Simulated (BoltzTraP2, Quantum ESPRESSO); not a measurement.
**Band extrema and thermoelectric coefficients of AgBr**

Aim: where do the bands of AgBr have their extrema, how heavy are electrons and holes, and what Seebeck coefficient follows?

Calculated with Quantum ESPRESSO 7.5; DFT LDA, scalar-relativistic, plane waves, PseudoDojo norm-conserving pseudopotentials.

The database entry behind the starting cell differs from later determinations by our own check (about 0.6 % short of the room-temperature cell), so it need not match the best structure at ambient conditions.

### Step 1. The structure

Symmetry: Fm-3m, No. 225, cubic system. The conventional cell has a = 5.740 Å, b = 5.740 Å, c = 5.740 Å, α = 90.00°, β = 90.00°, γ = 90.00°. Nearest to Ag lie 6 Br at 2.87 Å. Nearest to Br lie 6 Ag at 2.87 Å. Farther neighbours and most contacts between anions are not listed.

### Step 2. A first look on a coarse mesh

A cheap first run: it tells metal from semiconductor and sets the mesh and the occupations of what follows.

probe.in reads:

```
&CONTROL
  calculation = 'scf'
  prefix      = 'x'
  outdir      = './tmp'
  pseudo_dir  = './pseudo'
  tprnfor     = .true.
  tstress     = .true.
  verbosity   = 'high'
/
&SYSTEM
  ibrav       = 0
  nat         = 2
  ntyp        = 2
  ecutwfc     = 86.0
  occupations = 'smearing'
  smearing    = 'gaussian'
  degauss     = 0.01
/
&ELECTRONS
  conv_thr         = 1.0d-07
  mixing_beta      = 0.7
  electron_maxstep = 100
/
ATOMIC_SPECIES
 Ag    107.8682  Ag.upf
 Br     79.9040  Br.upf
CELL_PARAMETERS angstrom
     0.000000000    2.870150000    2.870150000
     2.870150000    0.000000000    2.870150000
     2.870150000    2.870150000    0.000000000
ATOMIC_POSITIONS crystal
 Ag     0.000000000   0.000000000   0.000000000
 Br     0.500000000   0.500000000   0.500000000
K_POINTS automatic
 6 6 6 0 0 0
```

Started as:

```bash
OMP_NUM_THREADS=1 mpirun -n 8 pw.x -nk 8 -in probe.in > probe.out
```

The program printed:

```text
Program PWSCF v.7.5

     This program is part of the open-source Quantum ESPRESSO suite
     for quantum simulation of materials; please cite
         "P. Giannozzi et al., J. Phys.:Condens. Matter 21 395502 (2009);
         "P. Giannozzi et al., J. Phys.:Condens. Matter 29 465901 (2017);
         "P. Giannozzi et al., J. Chem. Phys. 152 154105 (2020);
     in publications or presentations arising from this work. More details at

     Message from routine setup:
     using ibrav=0 with symmetry is DISCOURAGED, use correct ibrav instead

     G-vector sticks info
     --------------------
     sticks:   dense  smooth     PW     G-vecs:    dense   smooth      PW
     Sum        1393    1393    409                34333    34333    5329

     Using Slab Decomposition

     bravais-lattice index     =            0
     lattice parameter (alat)  =       7.6704  a.u.
     unit-cell volume          =     319.1100 (a.u.)^3
     number of atoms/cell      =            2
     number of atomic types    =            2
     number of electrons       =        26.00
     number of Kohn-Sham states=           17
     kinetic-energy cutoff     =      86.0000  Ry
     charge density cutoff     =     344.0000  Ry
     scf convergence threshold =      1.0E-07
     mixing beta               =       0.7000
     number of iterations used =            8  plain     mixing
     Exchange-correlation= SLA  PW   NOGX NOGC
                           (   1   4   0   0   0   0   0)

     celldm(1)=   7.670408  celldm(2)=   0.000000  celldm(3)=   0.000000
     celldm(4)=   0.000000  celldm(5)=   0.000000  celldm(6)=   0.000000

     crystal axes: (cart. coord. in units of alat)
               a(1) = (   0.000000   0.707107   0.707107 )
               a(2) = (   0.707107   0.000000   0.707107 )
               a(3) = (   0.707107   0.707107   0.000000 )

     reciprocal axes: (cart. coord. in units 2 pi/alat)
               b(1) = ( -0.707107  0.707107  0.707107 )
               b(2) = (  0.707107 -0.707107  0.707107 )
               b(3) = (  0.707107  0.707107 -0.707107 )

     PseudoPot. # 1 for Ag read from file:
     ./pseudo/Ag.upf
     Pseudo is Norm-conserving + core correction, Zval = 19.0
     Using radial grid of 1484 points,  6 beta functions with:
                l(1) =   0
                l(2) =   0
                l(3) =   1
                l(4) =   1
                l(5) =   2
                l(6) =   2

     PseudoPot. # 2 for Br read from file:
     ./pseudo/Br.upf
     Pseudo is Norm-conserving + core correction, Zval =  7.0
     Using radial grid of 1084 points,  6 beta functions with:
                l(1) =   0
                l(2) =   0
                l(3) =   1
                l(4) =   1
                l(5) =   2
                l(6) =   2

     atomic species   valence    mass     pseudopotential
     Ag               19.00   107.86820     Ag( 1.00)
     Br                7.00    79.90400     Br( 1.00)

     48 Sym. Ops., with inversion, found

                                    s                        frac. trans.

      isym =  1     identity

 cryst.   s( 1) = (     1          0          0      )
                  (     0          1          0      )
                  (     0          0          1      )

 cart.    s( 1) = (  1.0000000 -0.0000000  0.0000000 )
                  ( -0.0000000  1.0000000  0.0000000 )
                  ( -0.0000000  0.0000000  1.0000000 )

      isym =  2     180 deg rotation - cart. axis [0,0,1]

 cryst.   s( 2) = (     0          1         -1      )
                  (     1          0         -1      )
                  (     0          0         -1      )

 cart.    s( 2) = ( -1.0000000  0.0000000  0.0000000 )
                  (  0.0000000 -1.0000000  0.0000000 )
                  (  0.0000000 -0.0000000  1.0000000 )

      isym =  3     180 deg rotation - cart. axis [0,1,0]

 cryst.   s( 3) = (     0         -1          1      )
                  (     0         -1          0      )
                  (     1         -1          0      )

 cart.    s( 3) = ( -1.0000000 -0.0000000 -0.0000000 )
                  (  0.0000000  1.0000000 -0.0000000 )
                  (  0.0000000  0.0000000 -1.0000000 )

      isym =  4     180 deg rotation - cart. axis [1,0,0]

 cryst.   s( 4) = (    -1          0          0      )
                  (    -1          0          1      )
                  (    -1          1          0      )

 cart.    s( 4) = (  1.0000000  0.0000000 -0.0000000 )
                  ( -0.0000000 -1.0000000 -0.0000000 )
                  ( -0.0000000 -0.0000000 -1.0000000 )

      isym =  5     180 deg rotation - cart. axis [1,1,0]

 cryst.   s( 5) = (    -1          0          1      )
[...]
cart.    s( 5) = ( -0.0000000  1.0000000 -0.0000000 )
[...]
isym =  6     180 deg rotation - cart. axis [1,-1,0]

 cryst.   s( 6) = (     0         -1          0      )
[...]
cart.    s( 6) = (  0.0000000 -1.0000000 -0.0000000 )
[...]
isym =  7      90 deg rotation - cart. axis [0,0,-1]

 cryst.   s( 7) = (     0          1          0      )
[...]
cart.    s( 7) = (  0.0000000  1.0000000  0.0000000 )
[...]
isym =  8      90 deg rotation - cart. axis [0,0,1]

 cryst.   s( 8) = (     1          0         -1      )
[...]
cart.    s( 8) = ( -0.0000000 -1.0000000  0.0000000 )
[...]
isym =  9     180 deg rotation - cart. axis [1,0,1]

 cryst.   s( 9) = (    -1          1          0      )
[...]
cart.    s( 9) = (  0.0000000  0.0000000  1.0000000 )
[...]
isym = 10     180 deg rotation - cart. axis [-1,0,1]

 cryst.   s(10) = (     0          0         -1      )
[...]
cart.    s(10) = ( -0.0000000  0.0000000 -1.0000000 )
[...]
isym = 11      90 deg rotation - cart. axis [0,1,0]

 cryst.   s(11) = (     0          0          1      )
[...]
cart.    s(11) = ( -0.0000000 -0.0000000  1.0000000 )
[...]
isym = 12      90 deg rotation - cart. axis [0,-1,0]

 cryst.   s(12) = (     1         -1          0      )
[...]
cart.    s(12) = (  0.0000000 -0.0000000 -1.0000000 )
[...]
isym = 13     180 deg rotation - cart. axis [0,1,1]

 cryst.   s(13) = (     1          0          0      )
[...]
cart.    s(13) = ( -1.0000000  0.0000000 -0.0000000 )
[...]
1.0000   1.0000   1.0000   1.0000   1.0000   0.0000   0.0000   0.0000
     0.0000

          k = 0.2357 0.2357-0.2357 (  4299 PWs)   bands (ev):

   -82.0886 -45.6805 -45.6794 -45.6794  -6.8901   3.0902   3.9090   3.9090
     5.2966   5.2966   5.6214   7.5417   7.5417  11.1830  14.3711  15.2086
    15.2086

     occupation numbers
     1.0000   1.0000   1.0000   1.0000   1.0000   1.0000   1.0000   1.0000
     1.0000   1.0000   1.0000   1.0000   1.0000   0.0000   0.0000   0.0000
     0.0000

          k =-0.3536-0.3536 0.3536 (  4314 PWs)   bands (ev):

   -82.0886 -45.6809 -45.6794 -45.6794  -6.7678   2.5594   3.6978   3.6978
     5.3788   5.3788   5.7209   7.9187   7.9187  11.4169  14.2888  14.5082
    14.5082

     occupation numbers
     1.0000   1.0000   1.0000   1.0000   1.0000   1.0000   1.0000   1.0000
     1.0000   1.0000   1.0000   0.9927   0.9927   0.0000   0.0000   0.0000
     0.0000

          k = 0.2357 0.0000-0.0000 (  4300 PWs)   bands (ev):

[...]
17.1661

     occupation numbers
[...]
0.0000

          k = 0.3536 0.1179-0.1179 (  4296 PWs)   bands (ev):

[...]
16.4822

     occupation numbers
[...]
0.0000

          k =-0.2357-0.4714 0.4714 (  4304 PWs)   bands (ev):

[...]
15.6334

     occupation numbers
[...]
0.0000

          k =-0.1179-0.3536 0.3536 (  4299 PWs)   bands (ev):

[...]
15.3428

     occupation numbers
[...]
0.0000

          k = 0.0000-0.2357 0.2357 (  4313 PWs)   bands (ev):

[...]
occupation numbers
[...]
k = 0.4714 0.0000-0.0000 (  4304 PWs)   bands (ev):

[...]
occupation numbers
[...]
k =-0.1179-0.5893 0.5893 (  4291 PWs)   bands (ev):

[...]
occupation numbers
[...]
k =-0.0000-0.4714 0.4714 (  4277 PWs)   bands (ev):

[...]
occupation numbers
[...]
k =-0.7071 0.0000 0.0000 (  4264 PWs)   bands (ev):

[...]
18.7149

     occupation numbers
[...]
0.0000

          k =-0.2357-0.4714 0.7071 (  4294 PWs)   bands (ev):

[...]
16.3927

     occupation numbers
[...]
0.0000

          k =-0.1179-0.3536 0.5893 (  4306 PWs)   bands (ev):

   -82.0886 -45.6806 -45.6801 -45.6797  -6.7220   3.2788   3.8406   3.8797
     5.3303   5.3985   5.6461   6.1933   6.8659  11.8132  13.6745  15.5810
    15.9163

     occupation numbers
     1.0000   1.0000   1.0000   1.0000   1.0000   1.0000   1.0000   1.0000
     1.0000   1.0000   1.0000   1.0000   1.0000   0.0000   0.0000   0.0000
     0.0000

          k =-0.7071 0.2357 0.0000 (  4292 PWs)   bands (ev):

   -82.0886 -45.6806 -45.6801 -45.6799  -6.7147   3.7221   3.8621   4.1853
     5.4844   5.4863   5.5007   5.5701   6.2236  10.7239  15.0428  15.9014
    16.0019

     occupation numbers
     1.0000   1.0000   1.0000   1.0000   1.0000   1.0000   1.0000   1.0000
     1.0000   1.0000   1.0000   1.0000   1.0000   0.0000   0.0000   0.0000
     0.0000

     the Fermi energy is     8.1534 ev

!    total energy              =    -341.56979072 Ry
     estimated scf accuracy    <       0.00000005 Ry
     smearing contrib. (-TS)   =      -0.00002287 Ry
     internal energy E=F+TS    =    -341.56976785 Ry

     The total energy is F=E-TS. E is the sum of the following terms:
     one-electron contribution =    -189.23051935 Ry
     hartree contribution      =     104.06450485 Ry
     xc contribution           =     -56.39053170 Ry
     ewald contribution        =    -200.01322165 Ry

     convergence has been achieved in   6 iterations

     Forces acting on atoms (cartesian axes, Ry/au):

     atom    1 type  1   force =    -0.00000000   -0.00000000   -0.00000000
     atom    2 type  2   force =    -0.00000000   -0.00000000    0.00000000
     The non-local contrib.  to forces
     atom    1 type  1   force =     0.00000000   -0.00000000   -0.00000000
     atom    2 type  2   force =    -0.00000000    0.00000000    0.00000000
     The ionic contribution  to forces
     atom    1 type  1   force =     0.00000000    0.00000000    0.00000000
     atom    2 type  2   force =     0.00000000   -0.00000000    0.00000000
     The local contribution  to forces
     atom    1 type  1   force =     0.00000000    0.00000000    0.00000000
     atom    2 type  2   force =    -0.00000000   -0.00000000   -0.00000000
     The core correction contribution to forces
     atom    1 type  1   force =    -0.00000000    0.00000000   -0.00000000
     atom    2 type  2   force =    -0.00000000   -0.00000000   -0.00000000
     The Hubbard contrib.    to forces
     atom    1 type  1   force =     0.00000000    0.00000000    0.00000000
     atom    2 type  2   force =     0.00000000    0.00000000    0.00000000
     The SCF correction term to forces
     atom    1 type  1   force =    -0.00000000    0.00000000    0.00000000
     atom    2 type  2   force =     0.00000000    0.00000000    0.00000000

     Total force =     0.000000     Total SCF correction =     0.000000

     Computing stress (Cartesian axis) and pressure

          total   stress  (Ry/bohr**3)                   (kbar)     P=      -41.62
  -0.00028295  -0.00000000  -0.00000000          -41.62       -0.00       -0.00
  -0.00000000  -0.00028295  -0.00000000           -0.00      -41.62       -0.00
  -0.00000000  -0.00000000  -0.00028295           -0.00       -0.00      -41.62

     kinetic stress (kbar)  35366.68      0.00      0.00
                                0.00  35366.68      0.00
                                0.00      0.00  35366.68

     local   stress (kbar) -17446.95     -0.00      0.00
                               -0.00 -17446.95      0.00
                                0.00      0.00 -17446.95

     nonloc. stress (kbar)   3266.61      0.00      0.00
                                0.00   3266.61      0.00
                                0.00      0.00   3266.61

     hartree stress (kbar)  15990.74      0.00      0.00
                                0.00  15990.74      0.00
                                0.00      0.00  15990.74

     exc-cor stress (kbar)   4761.65      0.00      0.00
                                0.00   4761.65      0.00
                                0.00      0.00   4761.65

     corecor stress (kbar) -11245.96     -0.00     -0.00
                               -0.00 -11245.96     -0.00
                               -0.00     -0.00 -11245.96

     ewald   stress (kbar) -30734.40      0.00      0.00
                                0.00 -30734.40      0.00
                                0.00      0.00 -30734.40

     hubbard stress (kbar)      0.00      0.00      0.00
                                0.00      0.00      0.00
                                0.00      0.00      0.00

     DFT-D   stress (kbar)      0.00      0.00      0.00
[...]
XDM     stress (kbar)      0.00      0.00      0.00
[...]
dft-nl  stress (kbar)      0.00      0.00      0.00
                                0.00      0.00      0.00
                                0.00      0.00      0.00

     TS-vdW  stress (kbar)      0.00      0.00      0.00
                                0.00      0.00      0.00
                                0.00      0.00      0.00

     MDB     stress (kbar)      0.00      0.00      0.00
                                0.00      0.00      0.00
                                0.00      0.00      0.00

     3D-RISM stress (kbar)      0.00      0.00      0.00
                                0.00      0.00      0.00
                                0.00      0.00      0.00

     Writing all to output data dir ./tmp/x.save/ :
     XML data file, charge density, pseudopotentials, collected wavefunctions

   JOB DONE.
```

Run time: 5.5 s. Hardware: 8 MPI ranks of Arm Neoverse N1, shared host; peak memory 0.08 GiB; 43 s of CPU time.

This step gave:

- free energy: -4647.2938 eV
- energy per atom: -2323.6468 eV
- volume per atom: 23.64 Å³
- pressure: -4.162 GPa
- gap on the ground-state mesh: 0.3749 eV

The cell starts stretched (-4.2 GPa), and the mesh shows a gap of 0.37 eV.

(Part 1 of 4 ends here.)

[Launcher and loader lines and one remark on files are left out of these logs.]

[Logs are printed without paths, hosts, clocks, repeated set-up lines and the standing remarks that a program may print on its own settings, such as how far it seeks lower states.]

[Hosts, paths, dates, database ids (printed as entryN), source tags and the programs' standing remarks are cut or masked in the printed files.]
